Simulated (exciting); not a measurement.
# Core excitons at the Ti K edge of TiO2 (Anatase)

Wanted: the near-edge spectrum and the bound core excitons at the Ti K edge of TiO2 (Anatase).

Method: X-ray absorption, core-level Bethe-Salpeter equation, exchange and statically screened direct term, Tamm-Dancoff, all-electron LAPW+lo PBEsol, in exciting sodium.

## (1) The structure

It takes space group I4_1/amd (No. 141, tetragonal). The conventional cell has a = 3.784 Å, b = 3.784 Å, c = 9.515 Å, α = 90.00°, β = 90.00°, γ = 90.00°. Ti has 6 O at 1.93 to 1.98 Å nearest. O has 3 Ti at 1.93 to 1.98 Å nearest. Farther neighbours and most contacts between anions are not listed.

Coordinates:

```xyz
6
Lattice="-1.8921 1.8921 4.7573 1.8921 -1.8921 4.7573 1.8921 1.8921 -4.7573" Properties=species:S:1:pos:R:3 pbc="T T T"
Ti    0.0000    1.8921    2.3786
Ti    0.0000    0.0000    0.0000
O     0.0000    0.0000    7.5346
O     0.0000    1.8921    0.3987
O     0.0000    1.8921    4.3586
O     0.0000    0.0000    1.9800
```

Differences between curves are given as r.m.s. difference over r.m.s. height.

## (2) The self-consistent potential

The species files are the program's own, with muffin-tin radii set in the input.

File input.xml:

```
<input>
  <title>TiO2</title>
  <structure speciespath="." autormt="false" epslat="1.0e-5">
    <crystal>
      <basevect>-3.5755507997 3.5755507997 8.9899940910</basevect>
      <basevect>3.5755507997 -3.5755507997 8.9899940910</basevect>
      <basevect>3.5755507997 3.5755507997 -8.9899940910</basevect>
    </crystal>
    <species speciesfile="Ti.xml" rmt="2.055">
      <atom coord="0.7500000000 0.2500000000 0.5000000000"/>
      <atom coord="0.0000000000 0.0000000000 0.0000000000"/>
    </species>
    <species speciesfile="O.xml" rmt="1.490">
      <atom coord="0.7919000000 0.7919000000 0.0000000000"/>
      <atom coord="0.5419000000 0.0419000000 0.5000000000"/>
      <atom coord="0.9581000000 0.4581000000 0.5000000000"/>
      <atom coord="0.2081000000 0.2081000000 0.0000000000"/>
    </species>
  </structure>
  <groundstate do="fromscratch" xctype="GGA_PBE_SOL" ngridk="3 3 5" rgkmax="7" gmaxvr="14" nempty="8" swidth="0.001" maxscl="100" epsengy="1e-5"/>
</input>
```

Launch:

```console
OMP_NUM_THREADS=1 mpirun -n 4 exciting
```

Numbers of over 12 decimals in the logs are rounded to 6 here.

Log:

```text
EXCITING SODIUM started
********************************************************************************
* Ground-state run starting from atomic densities                              *
********************************************************************************
+ Starting initialization                                                      +
[... lattice and species ...]
 Spin treatment                             :    spin-unpolarised
 Number of Bravais lattice symmetries       :      16
[...]
valence-band maximum at   11      0.0000  0.0000  0.4000
     conduction-band minimum at    1      0.0000  0.0000  0.0000
+ Self-consistent loop stopped                                                 +
 STATE.OUT is written
********************************************************************************
* Groundstate module stopped                                                   *
********************************************************************************
 Total time spent (seconds)                 :        90.22
| EXCITING SODIUM stopped                                                      =
[key lines of the parts left out:]
Total energy                               :     -2006.19526949
Fermi energy                               :         0.18639380
```

Run time: 92 s. Hardware: 4 MPI ranks of Arm Neoverse V1, shared host.

The mesh shows a gap of 2.08 eV. Core levels (Dirac, from the valence top):

| atom | level | energy (eV) |
| --- | --- | --- |
| Ti | 1s1/2 | -4855.7 |
| Ti | 2s1/2 | -530.4 |
| Ti | 2p1/2 | -441.8 |
| Ti | 2p3/2 | -436.1 |
| O | 1s1/2 | -502.3 |

## (3) A richer basis for the empty states

Each species file gets more local orbitals, built from u and its energy derivative at 0.15 Ha and u at 0.9 Ha.

input.xml is that of step 2.

File SPECIES.xml, added lines:

```
<lo l="L">  <!-- L = 0, 1, 2 -->
  <wf matchingOrder="0" trialEnergy="0.1500" searchE="false"/>
  <wf matchingOrder="1" trialEnergy="0.1500" searchE="false"/>
  <wf matchingOrder="0" trialEnergy="0.9000" searchE="false"/>
</lo>
```

Launch:

```console
OMP_NUM_THREADS=1 mpirun -n 4 exciting
```

Log:

```text
EXCITING SODIUM started
********************************************************************************
* Ground-state run starting from atomic densities                              *
********************************************************************************
+ Starting initialization                                                      +
[... lattice and species ...]
 Spin treatment                             :    spin-unpolarised
 Number of Bravais lattice symmetries       :      16
[...]
valence-band maximum at   11      0.0000  0.0000  0.4000
     conduction-band minimum at    1      0.0000  0.0000  0.0000
+ Self-consistent loop stopped                                                 +
 STATE.OUT is written
********************************************************************************
* Groundstate module stopped                                                   *
********************************************************************************
 Total time spent (seconds)                 :        99.08
| EXCITING SODIUM stopped                                                      =
[key lines of the parts left out:]
Total energy                               :     -2006.19821346
Fermi energy                               :         0.18714143
```

Run time: 1.7 min. Hardware: 4 MPI ranks.

Against the first ground state the total energy moves by -13 meV an atom and the gap by 0.00 eV.

## (4) Screening, kernels and BSE for Ti atom 1

The absorber has 4 O at 1.93 Å and 2 O at 1.98 Å (distorted octahedral, site symmetry -4m2).

input.xml, as its differences from that of step 3:

```diff
@@ -19,3 +19,20 @@
   </structure>
-  <groundstate do="fromscratch" xctype="GGA_PBE_SOL" ngridk="3 3 5" rgkmax="7" gmaxvr="14" nempty="8" swidth="0.001" maxscl="100" epsengy="1e-5"/>
+  <groundstate do="skip" xctype="GGA_PBE_SOL" ngridk="3 3 5" rgkmax="7" gmaxvr="14" nempty="8" swidth="0.001" maxscl="100" epsengy="1e-5"/>
+  <xs xstype="BSE" ngridk="3 3 5" ngridq="3 3 5" vkloff="0.097 0.273 0.493" rgkmax="7" nempty="39" gqmax="3" lmaxapwwf="5" lmaxemat="2" broad="0.01727" tevout="true">
+    <energywindow intv="178.077 179.694" points="439"/>
+    <screening screentype="full" nempty="60"/>
+    <BSE xas="true" xasspecies="1" xasatom="1" xasedge="K" bsetype="singlet" nstlxas="1 35"/>
+    <qpointset>
+      <qpoint>0 0 0</qpoint>
+    </qpointset>
+    <plan>
+      <doonly task="xsgeneigvec"/>
+      <doonly task="writepmatxs"/>
+      <doonly task="scrgeneigvec"/>
+      <doonly task="scrwritepmat"/>
+      <doonly task="screen"/>
+      <doonly task="scrcoulint"/>
+      <doonly task="exccoulint"/>
+    </plan>
+  </xs>
 </input>
```

File input.xml for the last start (plan only):

```
  <plan>
    <doonly task="bse"/>
  </plan>
```

Launch:

```console
OMP_NUM_THREADS=1 mpirun -n 4 exciting
OMP_NUM_THREADS=4 exciting
```

Log:

```text
| EXCITING SODIUM started for task xsgeneigvec ( 301)                          =
One-shot GS runs for BSE calculations
One-shot GS runs for k+qmt/2 grids
Info(xsgeneigvec): Generating eigenvectors for Q-point      1
Info(xsgeneigvec): Generation of eigenvectors finished
| EXCITING SODIUM started for task writepmatxs ( 320)                          =
Info(writepmatxs): Momentum matrix elements finished
| EXCITING SODIUM started for task scrgeneigvec ( 401)                         =
One-shot GS runs for BSE calculations
One-shot GS runs for k+qmt/2 grids
[...]
Info(setup_bse_block): Setting up RR part of hamiltonian
Info(setup_bse_block): Singlet spin state
Info(bse): Diagonalizing RR Hamiltonian (TDA)
Info(bse): Invoking Lapack routine ZHEEVR
      3150 eigen solutions found in the interval:
         i1=       1 i2=    3150
Info(bse): Writing excition energies and oscillator strengths to text file.
Info(makespectrum_dist): Making spectrum using formula for coupling with time reversed AR basis.
Info(makespectrum_dist): Using formalism for vanishing momentum transfer.
Info(writederived): Writing quantities derived from the macroscopic dielectric function.
Info(bselauncher): Spectrum finished for iqmt=  1
Info(bselauncher): All done for BSE type singlet
```

The job ended after 47 min (4 MPI ranks).

Wall time by task: xsgeneigvec 19 s, writepmatxs 8.7 s, scrgeneigvec 19 s, scrwritepmat 5.5 s, screen 17 min, scrcoulint 21 min, exccoulint 7.4 min, bse 18 s.

The Ti K spectrum of Ti atom 1 (energy from the Kohn–Sham onset, core level to the lowest empty state found on the meshes used, 4857.72 eV; the ground-state mesh sets it, and the shifted mesh has its lowest transition 0.13 eV above it; Im ε scaled to the maximum of the singlet run; cut below the end of the band set):

| E (eV) | isotropic | ε ⊥ c | ε ∥ c |
| --- | --- | --- | --- |
| -4.5 | 0.01 | 0.01 | 0.01 |
| -4.0 | 0.01 | 0.02 | 0.01 |
| -3.5 | 0.03 | 0.04 | 0.01 |
| -3.0 | 0.03 | 0.04 | 0.01 |
| -2.5 | 0.02 | 0.02 | 0.01 |
| -2.0 | 0.01 | 0.02 | 0.01 |
| -1.5 | 0.02 | 0.01 | 0.02 |
| -1.0 | 0.02 | 0.02 | 0.02 |
| -0.5 | 0.02 | 0.02 | 0.02 |
| 0.0 | 0.04 | 0.04 | 0.03 |
| 0.5 | 0.08 | 0.09 | 0.07 |
| 1.0 | 0.11 | 0.12 | 0.11 |
| 1.5 | 0.08 | 0.09 | 0.07 |
| 2.0 | 0.06 | 0.06 | 0.05 |
| 2.5 | 0.06 | 0.06 | 0.05 |
| 3.0 | 0.09 | 0.09 | 0.09 |
| 3.5 | 0.11 | 0.10 | 0.11 |
| 4.0 | 0.09 | 0.09 | 0.10 |
| 4.5 | 0.07 | 0.07 | 0.07 |
| 5.0 | 0.05 | 0.05 | 0.06 |
| 5.5 | 0.04 | 0.04 | 0.06 |
| 6.0 | 0.05 | 0.04 | 0.07 |
| 6.5 | 0.06 | 0.05 | 0.09 |
| 7.0 | 0.07 | 0.06 | 0.10 |
| 7.5 | 0.10 | 0.08 | 0.12 |
| 8.0 | 0.13 | 0.12 | 0.15 |
| 8.5 | 0.15 | 0.15 | 0.15 |
| 9.0 | 0.17 | 0.19 | 0.15 |
| 9.5 | 0.20 | 0.22 | 0.16 |
| 10.0 | 0.18 | 0.20 | 0.16 |
| 10.5 | 0.17 | 0.17 | 0.17 |
| 11.0 | 0.19 | 0.19 | 0.21 |
| 11.5 | 0.26 | 0.23 | 0.32 |
| 12.0 | 0.35 | 0.32 | 0.39 |
| 12.5 | 0.43 | 0.45 | 0.40 |
| 13.0 | 0.46 | 0.52 | 0.33 |
| 13.5 | 0.55 | 0.65 | 0.34 |
| 14.0 | 0.71 | 0.83 | 0.46 |
| 14.5 | 0.80 | 0.87 | 0.67 |
| 15.0 | 0.82 | 0.75 | 0.96 |
| 15.5 | 0.97 | 0.74 | 1.42 |
| 16.0 | 0.95 | 0.71 | 1.43 |
| 16.5 | 0.79 | 0.64 | 1.10 |
| 17.0 | 0.64 | 0.60 | 0.70 |
| 17.5 | 0.68 | 0.74 | 0.55 |
| 18.0 | 0.67 | 0.74 | 0.54 |
| 18.5 | 0.69 | 0.74 | 0.57 |
| 19.0 | 0.71 | 0.76 | 0.61 |
| 19.5 | 0.66 | 0.69 | 0.61 |
| 20.0 | 0.66 | 0.63 | 0.72 |
| 20.5 | 0.67 | 0.60 | 0.81 |
| 21.0 | 0.60 | 0.53 | 0.73 |
| 21.5 | 0.53 | 0.49 | 0.61 |
| 22.0 | 0.51 | 0.49 | 0.56 |
| 22.5 | 0.51 | 0.50 | 0.51 |
| 23.0 | 0.59 | 0.59 | 0.57 |
| 23.5 | 0.69 | 0.70 | 0.67 |
| 24.0 | 0.65 | 0.63 | 0.70 |
| 24.5 | 0.57 | 0.52 | 0.65 |
| 25.0 | 0.52 | 0.47 | 0.62 |

Maxima (height): 0.9 eV (0.11), 3.5 eV (0.11), 9.6 eV (0.20), 15.7 eV (1.00), 17.7 eV (0.69), 18.9 eV (0.72) and 23.6 eV (0.69).

The Hamiltonian has 3150 rows. The lowest groups of eigenvalues and the brightest ones, on the scale above (the program counts from the shifted mesh's onset, 0.13 eV higher). Core spinors bring spin-forbidden partners, so dark means forbidden by spin or by symmetry, and the shifted mesh splits states that symmetry would keep together:

| energy (eV) | states within 10 meV | relative strength |
| --- | --- | --- |
| -3.196 | 2 | 0.21 |
| -3.186 | 2 | 0.21 |
| -3.154 | 2 | 0.0012 |
| -1.215 | 2 | 0.047 |
| -1.160 | 2 | dark |
| -0.182 | 2 | 1.7e-4 |
| 13.884 | 4 | 0.60 |
| 14.444 | 4 | 0.88 |
| 15.042 | 4 | 0.58 |
| 15.667 | 4 | 1.00 |
| 18.033 | 4 | 0.78 |
| 18.869 | 2 | 0.73 |
| 20.166 | 4 | 0.58 |

## (5) Independent particles

input.xml, as its differences from that of step 4:

```diff
@@ -23,3 +23,3 @@
     <screening screentype="full" nempty="60"/>
-    <BSE xas="true" xasspecies="1" xasatom="1" xasedge="K" bsetype="singlet" nstlxas="1 35"/>
+    <BSE xas="true" xasspecies="1" xasatom="1" xasedge="K" bsetype="IP" nstlxas="1 35"/>
     <qpointset>
@@ -28,9 +28,3 @@
     <plan>
-      <doonly task="xsgeneigvec"/>
-      <doonly task="writepmatxs"/>
-      <doonly task="scrgeneigvec"/>
-      <doonly task="scrwritepmat"/>
-      <doonly task="screen"/>
-      <doonly task="scrcoulint"/>
-      <doonly task="exccoulint"/>
+      <doonly task="bse"/>
     </plan>
```

Launch:

```console
OMP_NUM_THREADS=4 exciting
```

Log:

```text
| EXCITING SODIUM started for task bse ( 445)                                  =
Info(bselauncher): Init time:    0.606725
Info(bselauncher): Setting up and diagonalizing BSE Hamiltonian.
Info(bselauncher): Using momentum transfer vectors from list :   1 to  1
Info(bselauncher): Distributing qmt-points over   1 processes.
Info(bselauncher): BSE type: IP
Info(bselauncher): Momentum transfer list index: iqmt=  1
Info(bselauncher): Momentum transfer: vqmtl=   0.000   0.000   0.000
Info(bse): Inspecting occupations...
Info(setranges_modxs): Number of non-reduced k-points:       45
[...]
highest unoccupied state:  59
  Opening gap with a scissor of:      0.000/H      0.000/eV
Info(select_transitions): Number of participating transitions:    3150
Info(bse): Selecting transitions...
Info(bse):bsegap (eV):  4857.850596
Info(bse): IP requested, nothing much to do
Info(bse): Writing excition energies and oscillator strengths to text file.
Info(makespectrum_dist): Making spectrum using formula for coupling with time reversed AR basis.
Info(makespectrum_dist): Using formalism for vanishing momentum transfer.
Info(writederived): Writing quantities derived from the macroscopic dielectric function.
Info(bselauncher): Spectrum finished for iqmt=  1
Info(bselauncher): All done for BSE type IP
```

Run time: 1.5 s. Hardware: 4 threads.

Maxima (height): 1.6 eV (0.12), 10.2 eV (0.15), 16.7 eV (0.97), 19.4 eV (0.74) and 24.1 eV (0.76); 1 lower ones aren't listed. The spectrum differs from the singlet run by 24 % r.m.s. Moving the earlier curve by +0.9 eV leaves 10 %. The highest maximum lies at 16.7 eV (0.97), against 15.7 eV (1.00).

## (6) Exchange alone

input.xml, as its differences from that of step 5:

```diff
@@ -23,3 +23,3 @@
     <screening screentype="full" nempty="60"/>
-    <BSE xas="true" xasspecies="1" xasatom="1" xasedge="K" bsetype="IP" nstlxas="1 35"/>
+    <BSE xas="true" xasspecies="1" xasatom="1" xasedge="K" bsetype="RPA" nstlxas="1 35"/>
     <qpointset>
```

Launch:

```console
OMP_NUM_THREADS=4 exciting
```

Log:

```text
| EXCITING SODIUM started for task bse ( 445)                                  =
Info(bselauncher): Init time:    0.612864
Info(bselauncher): Setting up and diagonalizing BSE Hamiltonian.
Info(bselauncher): Using momentum transfer vectors from list :   1 to  1
Info(bselauncher): Distributing qmt-points over   1 processes.
Info(bselauncher): BSE type: RPA
Info(bselauncher): Momentum transfer list index: iqmt=  1
Info(bselauncher): Momentum transfer: vqmtl=   0.000   0.000   0.000
Info(bse): Inspecting occupations...
Info(setranges_modxs): Number of non-reduced k-points:       45
[...]
Info(setup_bse_block): Setting up RR part of hamiltonian
Info(setup_bse_block): Using RPA approximation
Info(bse): Diagonalizing RR Hamiltonian (TDA)
Info(bse): Invoking Lapack routine ZHEEVR
      3150 eigen solutions found in the interval:
         i1=       1 i2=    3150
Info(bse): Writing excition energies and oscillator strengths to text file.
Info(makespectrum_dist): Making spectrum using formula for coupling with time reversed AR basis.
Info(makespectrum_dist): Using formalism for vanishing momentum transfer.
Info(writederived): Writing quantities derived from the macroscopic dielectric function.
Info(bselauncher): Spectrum finished for iqmt=  1
Info(bselauncher): All done for BSE type RPA
```

The job ended after 20 s (4 threads).

Maxima (height): 1.6 eV (0.12), 10.2 eV (0.15), 16.7 eV (0.97), 19.4 eV (0.74) and 24.1 eV (0.76); 1 lower ones aren't listed. The spectrum is that of the independent-particle run within 1 %.

## (7) A changed run

In this try the input is made faulty on purpose, to show what that does.

input.xml, as its differences from that of step 6:

```diff
@@ -22,4 +22,4 @@
     <energywindow intv="178.077 179.694" points="439"/>
-    <screening screentype="full" nempty="60"/>
-    <BSE xas="true" xasspecies="1" xasatom="1" xasedge="K" bsetype="RPA" nstlxas="1 35"/>
+    <screening screentype="full" nempty="3"/>
+    <BSE xas="true" xasspecies="1" xasatom="1" xasedge="K" bsetype="singlet" nstlxas="1 35"/>
     <qpointset>
@@ -28,3 +28,6 @@
     <plan>
-      <doonly task="bse"/>
+      <doonly task="scrgeneigvec"/>
+      <doonly task="scrwritepmat"/>
+      <doonly task="screen"/>
+      <doonly task="scrcoulint"/>
     </plan>
```

Launch:

```console
OMP_NUM_THREADS=1 mpirun -n 4 exciting
```

Log:

```text
| EXCITING SODIUM started for task scrgeneigvec ( 401)                         =
One-shot GS runs for BSE calculations
One-shot GS runs for k+qmt/2 grids
Info(xsgeneigvec): Generating eigenvectors for Q-point      1
Using screening GS parameters.
Info(xsgeneigvec): Generation of eigenvectors finished
| EXCITING SODIUM started for task scrwritepmat ( 420)                         =
Info(writepmatxs): Momentum matrix elements finished
Info(scrwritepmat): Momentum matrix elements for screening finished
| EXCITING SODIUM started for task screen ( 430)                               =
Info(screenlauncher): Calculating screening for unshifted q-grid.
Info(screenlauncher): Number of q points:      16
Info(screenlauncher): lowest (partially)  unoccupied state:     25
Info(screenlauncher): highest (partially) occupied state  :     24
Info(screenlauncher): number of occupied states considered:   24
Info(screenlauncher): number of unoccupied states considered:    4
Info(screenlauncher): Starting loop over q-points
Info(screenlauncher): Screening for unshifted q-grid finished
Info(screenlauncher): Screening finished
| EXCITING SODIUM started for task scrcoulint ( 440)                           =
Info(scrcoulintlauncher): Setting up screened Coulomb interaction matrix W.
Info(scrcoulintlauncher): Using momentum transfer vectors from list :   1 to  1
Info(scrcoulintlauncher): Calculating screened Coulomb interaction matrix W
Info(scrcoulintlauncher): Momentum transfer list index: iqmt=  1
Info(scrcoulintlauncher): Momentum transfer: vqmtl=   0.000   0.000   0.000
Info(scrcoulintlauncher): Calculating RR block of W
Info(scrcoulint): Inspecting occupations...
Info(setranges_modxs): Number of non-reduced k-points:       45
Info(setranges_modxs): Number of states considered:       64
Info(setranges_modxs): Number of (partially) occupied states:       10
Info(setranges_modxs): Highest (partially) occupied states:       24
Info(setranges_modxs): Number of (partially) unoccupied states:       40
Info(setranges_modxs): Lowest (partially) unoccupied states:       25
Info(scrcoulint): Selecting transitions...
Info(select_transitions): Inspecting transitions in the  band interval:
  lowest occupied state:   1
  highest occupied state:   2
  lowest unoccupied state:  25
  highest unoccupied state:  59
  Opening gap with a scissor of:      0.000/H      0.000/eV
Info(select_transitions): Number of participating transitions:    3150
Info(scrcoulint): Size of file SCCLI will be about     0.075571 GB
Info(scrcoulint): Using q-grid
Info(scrcoulint): Number of reduced q-points:     16
Info(scrcoulint): Number of non-reduced q-points:     45
```

Wall time 13 min (4 MPI ranks).

The run was cut off at its time limit.

What this input changed: empty states in the screening from 60 to 3.

(Continued in part 2 of 2.)

[Banner, clock and machine lines of the logs are left out without a mark of their own.]

[Logs are printed without paths, hosts, clocks, repeated set-up lines and the standing remarks that a program may print on its own settings, such as how far it seeks lower states.]

[Hosts, paths, dates, database ids (printed as entryN), source tags and the programs' standing remarks are cut or masked in the printed files.]
